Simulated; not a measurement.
# Polarisability and absorbance of two-dimensional MnS (model structure), part 2 of 2

A sheet has no bulk dielectric constant, so the results for MnS (model structure) are given per area. The structure is a model built here, which may or may not match a known phase.

DFT, PBE+U, plane-wave PAW, default files, scalar-relativistic, independent-particle optical response without local fields.

So far: The starting structure; Relaxation.

In doubt: warnings of the run leave room for a lower electronic state, so energies may not be the lowest and differences between runs may mislead.

## (3) Ground state and bands

The self-consistent density comes first; it also tells whether there is a gap, which decides the occupations and the need for a Drude term.

This step: DFT, PBE+U, plane-wave PAW, default files, scalar-relativistic, ground state.

The cell differs from the one that the last finished run ended in (c 29.713 → 17.310 Å).

Contents of input.yaml:

```yaml
crystal:
  lattice:
    - [4.4751122579, 0.0, 0.0]
    - [0.0, 4.4751122579, 0.0]
    - [0.0, 0.0, 17.31]
  atoms:
    - { symbol: Mn, position: [0.0, 0.5, 0.5], spin: 4.0 }
    - { symbol: Mn, position: [0.5, 0.0, 0.5], spin: 4.0 }
    - { symbol: S, position: [0.0, 0.0, 0.4332357867] }
    - { symbol: S, position: [0.5, 0.5, 0.5667642133] }
magnetization:
  spin_polarized: true
kpoints:
  mp_grid: { grid: [6, 6, 1] }
  band_path:
    path: [[0.5, 0.5, 0.0], [0.0, 0.0, 0.0], [0.0, 0.5, 0.0], [0.5, 0.5, 0.0]]
    npoints: 20
scf:
  occupations: { method: fermi_dirac, width: 0.05 }
  n_extra_bands: 12
hamiltonian:
  xc: pbe
  pseudopotentials: { kind: paw }
  hubbard: [{ species: Mn, l: d, u_eff: 3.9 }]
output:
  forces: true
  stress: true
  populations: true
  write_bands: true
```

Started as:

```bash
$ dft run input.yaml --threads 4 --pin off --max-ram 8192MiB --backend cpu --events-out ev --progress --plain --runs-dir out
```

Numbers of over 12 decimals in the logs are rounded to 6 here.

The program printed:

```text
[...]
Crystal: 4 atoms, lattice volume = 346.661 Å³
Basis set: ecut = 420 eV, 6833 PW (Γ), exchange–correlation on 60×60×240 points (8 copies of the dense FFT grid, shifted against one another)
Bands: 33, of which v1, the nominal top of the filled ones, is band 21 counted from 1 (20 counted from 0)
Symmetry: 16 space group operations
[...]
k-points: 10 of 36
[...]
Starting moments: Σ|m| = 8 μB on 2 of 4 sites
[...]
SCF iter   1: F=—  HF=-9601.028484 eV  |F-HF|=—  |Δ(HF+E_count)|=         —  Δρ=2.85e-2 (↑2.85e-2 ↓2.29e-2)  dr2=2.56e0  dr2_m=1.77e0  M=10.000 μB ∫|m|=10.000 μB  β_m=1.00  ethr=3.10e-3  ⟨swp⟩=9.3  Hψ=3501  notcnv=0  defer=5
[...]
SCF iter  11: F=-9601.605169 eV  HF=-9601.605169 eV  |F-HF|=1.52e-8  |Δ(HF+E_count)|=   5.94e-7  Δρ=2.42e-6 (↑2.42e-6 ↓1.02e-6)  dr2=3.01e-8  dr2_m=2.63e-9  M=10.000 μB ∫|m|=10.001 μB  ethr=2.38e-10  ⟨swp⟩=13.3  Hψ=3798  notcnv=0
SCF 1 converged in 11 iterations: F = -9601.605169 eV  dr2 = 3.01e-8
[...]
NSCF: frozen V_eff on 61 k-points
SCF converged after 11 iterations
Magnetization: 10.0000 μB (26.0000 up, 16.0000 down)
Absolute magnetization: 10.0006 μB (∫|ρ↑−ρ↓|, with the PAW one-centre terms)
[...]
Per-site moments (μB) at R_I (Å): [(4.423060, 1.038835), (4.423060, 1.038835), (0.078938, 1.038835), (0.078938, 1.038835)]
Free energy (F): -9601.605169 eV
[...]
Internal energy: -9601.605169 eV  (E = F + TS)
E sigma→0 (E₀):  -9601.605169 eV
Fermi energy:    -1.627462 eV
[...]
--- Forces (eV/Å), atoms counted from 1 ---
  atom   1  Mn     0.00000000     0.00000000     0.00000000
  atom   2  Mn     0.00000000     0.00000000     0.00000000
  atom   3  S      0.00000000     0.00000000    -0.00459630
  atom   4  S      0.00000000     0.00000000     0.00459630
  max |Σ_I F_I| component: 2.78e-17 eV/Å
--- Stress (GPa, compression-positive) ---
        0.016638       0.000000       0.000000
        0.000000       0.016638       0.000000
        0.000000       0.000000       0.005046
  P = ⅓ Tr σ = 0.0128 GPa (0.128 kbar)
--- Band table (eV; the first three rows and the last of 20) ---
  k-point 0 ↑: bands = [... 17 lower, -7.1933, -6.9988, -6.6431, -5.1152, -5.1152, -4.7095, -2.8653, -2.8653, ... 8 higher]
  k-point 1 ↑: bands = [... 17 lower, -7.2151, -7.0899, -6.8530, -5.7235, -4.8566, -4.7999, -3.1009, -2.9351, ... 8 higher]
  k-point 2 ↑: bands = [... 17 lower, -7.3302, -7.2023, -7.0662, -6.4122, -5.3259, -4.1856, -3.2532, -3.1672, ... 8 higher]
  k-point 9 ↓: bands = [... 17 lower, -0.2718, 0.1395, 0.1395, 0.5244, 0.5244, 0.7785, 0.7785, 1.5265, ... 8 higher]
Occupation matrices written to <dir>
--- Löwdin populations: 4 sites ---
  site symbol       q [e]    m [muB]
     0     Mn     13.8427     4.7703
     1     Mn     13.8427     4.7703
     2      S      6.9876     0.1819
     3      S      6.9876     0.1819
  spilling = 0.008078 (of n_electrons = 42.000000)
```

Elapsed: 9 s, on 4 threads of Intel Xeon Platinum 8488C (Sapphire Rapids), shared host; peak memory 1.2 GiB; 34 s of CPU time.

The column dr2 measures how far the density is from self-consistency, as an energy; F and HF (Harris–Foulkes) agree once it is small.

This step gave:

* free energy: -9601.6052 eV
* Fermi energy: -1.627 eV
* gap by band count: 1.846 eV
* magnetization: 10.000 μB
* absolute magnetization: 10.00 μB
* site moments: 4.423, 4.423, 0.07894, 0.07894 μB
* electrons: 42
* symmetry operations: 16
* gap on the k-mesh: 1.846 eV
* gap on the path: 1.832 eV

There is a gap, 1.83 eV on the path, so no carriers' term is needed.

Both spins together. Electronic bands along the path, in eV, zero at the Fermi level; v1 is the highest filled band, c1 the lowest empty one:

| point | v4 | v3 | v2 | v1 | c1 | c2 | c3 | c4 |
| --- | --- | --- | --- | --- | --- | --- | --- | --- |
| M | -2.69 | -2.69 | -2.47 | -2.47 | 1.36 | 1.36 | 1.77 | 1.77 |
| halfway | -2.60 | -2.07 | -1.77 | -1.15 | 1.14 | 1.84 | 2.01 | 2.15 |
| Γ | -2.97 | -1.24 | -1.24 | -1.01 | 0.89 | 1.43 | 1.64 | 2.04 |
| halfway | -2.76 | -1.59 | -1.40 | -1.03 | 1.11 | 1.97 | 1.97 | 2.19 |
| X | -1.97 | -1.97 | -1.45 | -1.45 | 1.69 | 1.69 | 1.73 | 1.73 |
| halfway | -2.58 | -2.58 | -1.73 | -1.73 | 1.40 | 1.40 | 2.04 | 2.04 |
| M | -2.69 | -2.69 | -2.47 | -2.47 | 1.36 | 1.36 | 1.77 | 1.77 |

## (4) Spectrum

The spectrum is a sum over vertical transitions between filled and empty bands at the fixed density, so many empty bands are needed.

This step: DFT, PBE+U, plane-wave PAW, default files, scalar-relativistic, independent-particle optical response without local fields.

input.yaml, the sections that differ from step 3:

```yaml
kpoints:
  mp_grid: { grid: [6, 6, 1] }
scf:
  occupations: { method: gaussian, width: 0.02 }
output:
  optics:
    e_range: [0, 12]
    de: 0.05
    sigma: 0.15
    nscf_kmesh: { grid: [12, 12, 1] }
    bands: { spectra_wanted_up_to: 12 }
# crystal, magnetization, hamiltonian: as in step 3
```

The program printed:

```text
[...]
Crystal: 4 atoms, lattice volume = 346.661 Å³
Basis set: ecut = 420 eV, 6833 PW (Γ)
Bands: 30, of which v1, the nominal top of the filled ones, is band 21 counted from 1 (20 counted from 0)
Symmetry: 16 space group operations
[...]
k-points: 10 of 36
[...]
Starting moments: Σ|m| = 8 μB on 2 of 4 sites
[...]
SCF iter   1: F=—  HF=-9601.028265 eV  |F-HF|=—  |Δ(HF+E_count)|=         —  Δρ=2.85e-2 (↑2.85e-2 ↓2.29e-2)  dr2=2.56e0  dr2_m=1.77e0  M=10.000 μB ∫|m|=10.000 μB  β_m=1.00  ethr=3.10e-3  ⟨swp⟩=9.6  Hψ=3115  notcnv=0
[...]
SCF iter  15: F=-9601.605176 eV  HF=-9601.605176 eV  |F-HF|=7.28e-12  |Δ(HF+E_count)|=  1.58e-10  Δρ=1.48e-8 (↑1.08e-8 ↓1.48e-8)  dr2=2.07e-12  dr2_m=3.06e-13  M=10.000 μB ∫|m|=10.001 μB  ethr=1.00e-12  ⟨swp⟩=6.8  Hψ=2253  notcnv=0
SCF 1 converged in 15 iterations: F = -9601.605176 eV  dr2 = 2.07e-12
[...]
output.optics: what the bands over the 72 summed would add to eps1, eps2 and the energy-loss function is held between a lower and an upper bound (9 Lanczos steps). eps1, eps2 and their loss function (loss_summed_bands) are given on every row as the summed bands alone make them. Along an axis, on a row where the two bounds hold the loss function to about 1 % of the greater of itself and 0.5 % of |1/eps|, its cell (loss_completed) is given, with the completed eps1 and eps2 that it is formed of (a cell that is left empty reads nan in the table and null in the record). The two bounds hold it so along every axis on all 241 rows up to 12.000 eV. [rest of the remark cut]
SCF converged after 15 iterations
Magnetization: 10.0000 μB (26.0000 up, 16.0000 down)
Absolute magnetization: 10.0006 μB (∫|ρ↑−ρ↓|, with the PAW one-centre terms)
[...]
Per-site moments (μB) at R_I (Å): [(4.423070, 1.038835), (4.423070, 1.038835), (0.078933, 1.038835), (0.078933, 1.038835)]
Free energy (F): -9601.605176 eV
[...]
Internal energy: -9601.605176 eV  (E = F + TS)
E sigma→0 (E₀):  -9601.605176 eV
Fermi energy:    -1.662908 eV
[...]
--- Band table (eV; the first three rows and the last of 20) ---
  k-point 0 ↑: bands = [... 17 lower, -7.1933, -6.9989, -6.6431, -5.1152, -5.1152, -4.7095, -2.8653, -2.8653, ... 5 higher]
  k-point 1 ↑: bands = [... 17 lower, -7.2151, -7.0899, -6.8530, -5.7235, -4.8567, -4.7999, -3.1009, -2.9352, ... 5 higher]
  k-point 2 ↑: bands = [... 17 lower, -7.3303, -7.2024, -7.0662, -6.4122, -5.3260, -4.1856, -3.2533, -3.1672, ... 5 higher]
  k-point 9 ↓: bands = [... 17 lower, -0.2718, 0.1394, 0.1394, 0.5244, 0.5244, 0.7784, 0.7784, 1.5264, ... 5 higher]
Occupation matrices written to <dir>
```

Run time: 53 s. Hardware: 4 threads; peak memory 2.1 GiB; 3.4 min of CPU time.

Read-outs, printed or worked out from the files:

- magnetization: 10.00 μB
- site moments: 4.423, 4.423, 0.07893, 0.07893 μB
- static polarisability along x: 1.819 Å
- onset (0.5 % absorbance, or the direct gap if higher): 2.662 eV
- strongest absorbance peak: 7.420 eV
- peak absorbance: 13.05 %
- least direct gap on the mesh: 2.442 eV
- bands summed: 72
- spectra valid up to: 16.61 eV
- program's estimate of the k-sum error in Im epsilon: 0.05 %
- electrons in the f-sum: 20.46

The absorbance of the free sheet, E ∥ x or y has structure finer than the step of the table below, so its rows give means over 0.5 eV, whole bins alone (the curve runs from 0 to 12 eV). Peaks (eV: height): 4.70: 9.01, 6.10: 12.1, 7.40: 13.0.

The absorbance of the free sheet, E ∥ x or y by photon energy; means over each step:

| photon energy (eV) | absorbance of the free sheet, E ∥ x or y (%) |
| --- | --- |
| 2.0 | 0 |
| 2.5 | 0.201 |
| 3.0 | 1.07 |
| 3.5 | 1.88 |
| 4.0 | 5.50 |
| 4.5 | 7.60 |
| 5.0 | 7.93 |
| 5.5 | 7.48 |
| 6.0 | 11.0 |
| 6.5 | 8.85 |
| 7.0 | 10.2 |
| 7.5 | 12.3 |
| 8.0 | 10.4 |
| 8.5 | 7.62 |
| 9.0 | 6.49 |
| 9.5 | 6.14 |
| 10.0 | 5.93 |
| 10.5 | 5.02 |
| 11.0 | 3.39 |
| 11.5 | 3.62 |

The Im polarisability per area, E ∥ x or y has structure finer than the step of the table below, so its rows give means over 0.5 eV, whole bins alone (the curve runs from 0 to 12 eV). Peaks (eV: height): 4.70: 3.32, 6.10: 3.56, 7.40: 3.20.

Table of Im polarisability per area, E ∥ x or y by photon energy; means over each step:

| photon energy (eV) | Im polarisability per area, E ∥ x or y (Å) |
| --- | --- |
| 2.0 | 0 |
| 2.5 | 0.119 |
| 3.0 | 0.565 |
| 3.5 | 0.855 |
| 4.0 | 2.29 |
| 4.5 | 2.87 |
| 5.0 | 2.72 |
| 5.5 | 2.31 |
| 6.0 | 3.24 |
| 6.5 | 2.36 |
| 7.0 | 2.57 |
| 7.5 | 2.96 |
| 8.0 | 2.30 |
| 8.5 | 1.53 |
| 9.0 | 1.21 |
| 9.5 | 1.08 |
| 10.0 | 0.995 |
| 10.5 | 0.794 |
| 11.0 | 0.502 |
| 11.5 | 0.513 |

Re polarisability per area, E ∥ x or y against photon energy:

photon energy (eV), Re polarisability per area, E ∥ x or y (Å) and a bar from the least value:
```
      0.0       1.82 #####################
      0.5       1.84 #####################
      1.0       1.89 #####################
      1.5       1.99 ######################
      2.0       2.16 #######################
      2.5       2.59 ##########################
      3.0       2.67 ###########################
      3.5       3.13 ##############################
      4.0       2.81 ############################
      4.5       2.52 ##########################
      5.0       1.22 #################
      5.5       1.43 ##################
      6.0       1.12 ################
      6.5       0.07 #########
      7.0       0.40 ###########
      7.5      -0.60 ####
      8.0      -0.97 ##
      8.5      -1.25 
      9.0      -1.01 ##
      9.5      -0.76 ###
     10.0      -1.04 #
     10.5      -1.02 ##
     11.0      -0.78 ###
     11.5      -0.66 ####
     12.0      -0.68 ####
```

## (5) Outcome

```yaml
gap_on_the_path: 1.83 eV
static_polarisability_along_x: 1.82 Å
onset_0p5_absorbance_or_the_direct_gap_if_higher: 2.66 eV
strongest_absorbance_peak: 7.42 eV
peak_absorbance: 13.0 %
```

**Reading.** At this level (PBE+U, independent particles) the MnS sheet has a static in-plane polarisability of 1.82 Å and absorbs 0.0 % of green light at normal incidence. In the base run the highest peak of the absorbance is 13.0 % of normally incident light, at 7.42 eV (E ∥ x, up to 12 eV). Excitons and phonon-assisted transitions are missing, and so are local fields. In the base run ε includes the program's bounded estimate of what the bands above those summed add. The magnetic state comes from one start and need not be the lowest. In the base run the cell is 17.3 Å high, and the in-plane polarisability is (ε − 1) times that height over 4π; a run in another cell uses its own height.

[Logs are printed without paths, hosts, clocks, repeated set-up lines and the standing remarks that a program may print on its own settings, such as how far it seeks lower states.]

[Hosts, paths, dates, database ids (printed as entryN), source tags and the programs' standing remarks are cut or masked in the printed files.]
